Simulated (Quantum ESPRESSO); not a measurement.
System: NaI, space group Fm-3m.

```
Na I
1.0
    -3.13145    0.00000    3.13145
     0.00000    3.13145    3.13145
    -3.13145    3.13145    0.00000
Na I
1 1
Cartesian
  0.0000 0.0000 0.0000
  -3.1314 3.1314 3.1314
```

Computed with Quantum ESPRESSO 7.5: DFT LDA, scalar-relativistic, plane waves, PseudoDojo norm-conserving pseudopotentials. Settings: cutoff 97 Ry, 8×8×8 k-mesh, fixed occupations, 4×4×4 q-mesh, acoustic sum rule “simple”, DOS mesh 12×12×12.

Tetrahedra.

Give the phonon density of states against wavenumber at this level of theory.

The area under the curve counts the modes: 6.0, against 3 × 2 = 6. The top quarter of the spectrum is 92 % motion of Na, the lightest element. The most distinct maxima of the phonon density of states (total) lie at 57.6, 72.0, 133.2 and 141.6 cm⁻¹, the highest at 133 cm⁻¹.

The phonon density of states has structure finer than the step of the table below, so its rows give means over 5 cm⁻¹, whole bins alone (the curve runs from 0 to 180 cm⁻¹). Peaks (cm⁻¹: height): total 57.6: 0.150, 72.0: 0.0916, 133.2: 0.226, 141.6: 0.0408; I 57.6: 0.143, 72.0: 0.0879, 133.2: 0.0296; Na 133.2: 0.197, 141.6: 0.0362.

Tetrahedra. The phonon density of states by wavenumber; means over each step; values in 1/cm⁻¹/cell:

| wavenumber (cm⁻¹) | total | I | Na |
| --- | --- | --- | --- |
| 5 | 9.4e-5 | 8.3e-5 | 1.5e-5 |
| 10 | 4.4e-4 | 3.8e-4 | 6.7e-5 |
| 15 | 0.00230 | 0.00197 | 3.3e-4 |
| 20 | 0.00441 | 0.00378 | 6.3e-4 |
| 25 | 0.00912 | 0.00786 | 0.00126 |
| 30 | 0.0153 | 0.0132 | 0.00207 |
| 35 | 0.0283 | 0.0245 | 0.00385 |
| 40 | 0.0518 | 0.0448 | 0.00698 |
| 45 | 0.0651 | 0.0573 | 0.00785 |
| 50 | 0.0867 | 0.0779 | 0.00879 |
| 55 | 0.110 | 0.103 | 0.00721 |
| 60 | 0.0628 | 0.0588 | 0.00401 |
| 65 | 0.0411 | 0.0383 | 0.00273 |
| 70 | 0.0737 | 0.0702 | 0.00351 |
| 75 | 0.0448 | 0.0432 | 0.00154 |
| 80 | 0.00345 | 0.00337 | 8.2e-5 |
| 85 | 0 | 0 | 0 |
| 90 | 0 | 0 | 0 |
| 95 | 0 | 0 | 0 |
| 100 | 0 | 0 | 0 |
| 105 | 0 | 0 | 0 |
| 110 | 0 | 0 | 0 |
| 115 | 0 | 0 | 0 |
| 120 | 4.0e-5 | 1.1e-6 | 3.9e-5 |
| 125 | 0.0780 | 0.00325 | 0.0748 |
| 130 | 0.154 | 0.0146 | 0.140 |
| 135 | 0.151 | 0.0207 | 0.130 |
| 140 | 0.0349 | 0.00464 | 0.0303 |
| 145 | 0.0306 | 0.00203 | 0.0285 |
| 150 | 0.0261 | 9.4e-4 | 0.0252 |
| 155 | 0.0243 | 6.2e-4 | 0.0237 |
| 160 | 0.0234 | 5.8e-4 | 0.0228 |
| 165 | 0.0224 | 6.9e-4 | 0.0217 |
| 170 | 0.0233 | 9.7e-4 | 0.0223 |
| 175 | 0.0237 | 0.00143 | 0.0223 |

Wall times in the study that this comes from, which may hold more runs than are used here (LDA, NaI, 2 atoms, k-mesh 8×8×8, cutoff 97 Ry), on shared hosts:

| program | run | q-mesh | hardware | wall time |
| --- | --- | --- | --- | --- |
| Quantum ESPRESSO's pw.x | SCF | – | 4 MPI ranks of Intel Xeon at 2.70GHz | 12 s |
| Quantum ESPRESSO's ph.x | phonons by linear response | 4×4×4 | 4 MPI ranks of Intel Xeon at 2.70GHz | 82 min |
| Quantum ESPRESSO's matdyn.x | phonon density of states | 4×4×4 | 1 thread of Intel Xeon at 2.70GHz | 4.1 s |

Each time is that of one step. Some steps read the files of earlier runs, which need not all be listed here.

[Host names and launcher messages were left out of these logs when they were recorded.]

[Logs are printed without paths, hosts, clocks, repeated set-up lines and the standing remarks that a program may print on its own settings, such as how far it seeks lower states.]

[Hosts, paths, dates, database ids (printed as entryN), source tags and the programs' standing remarks are cut or masked in the printed files.]
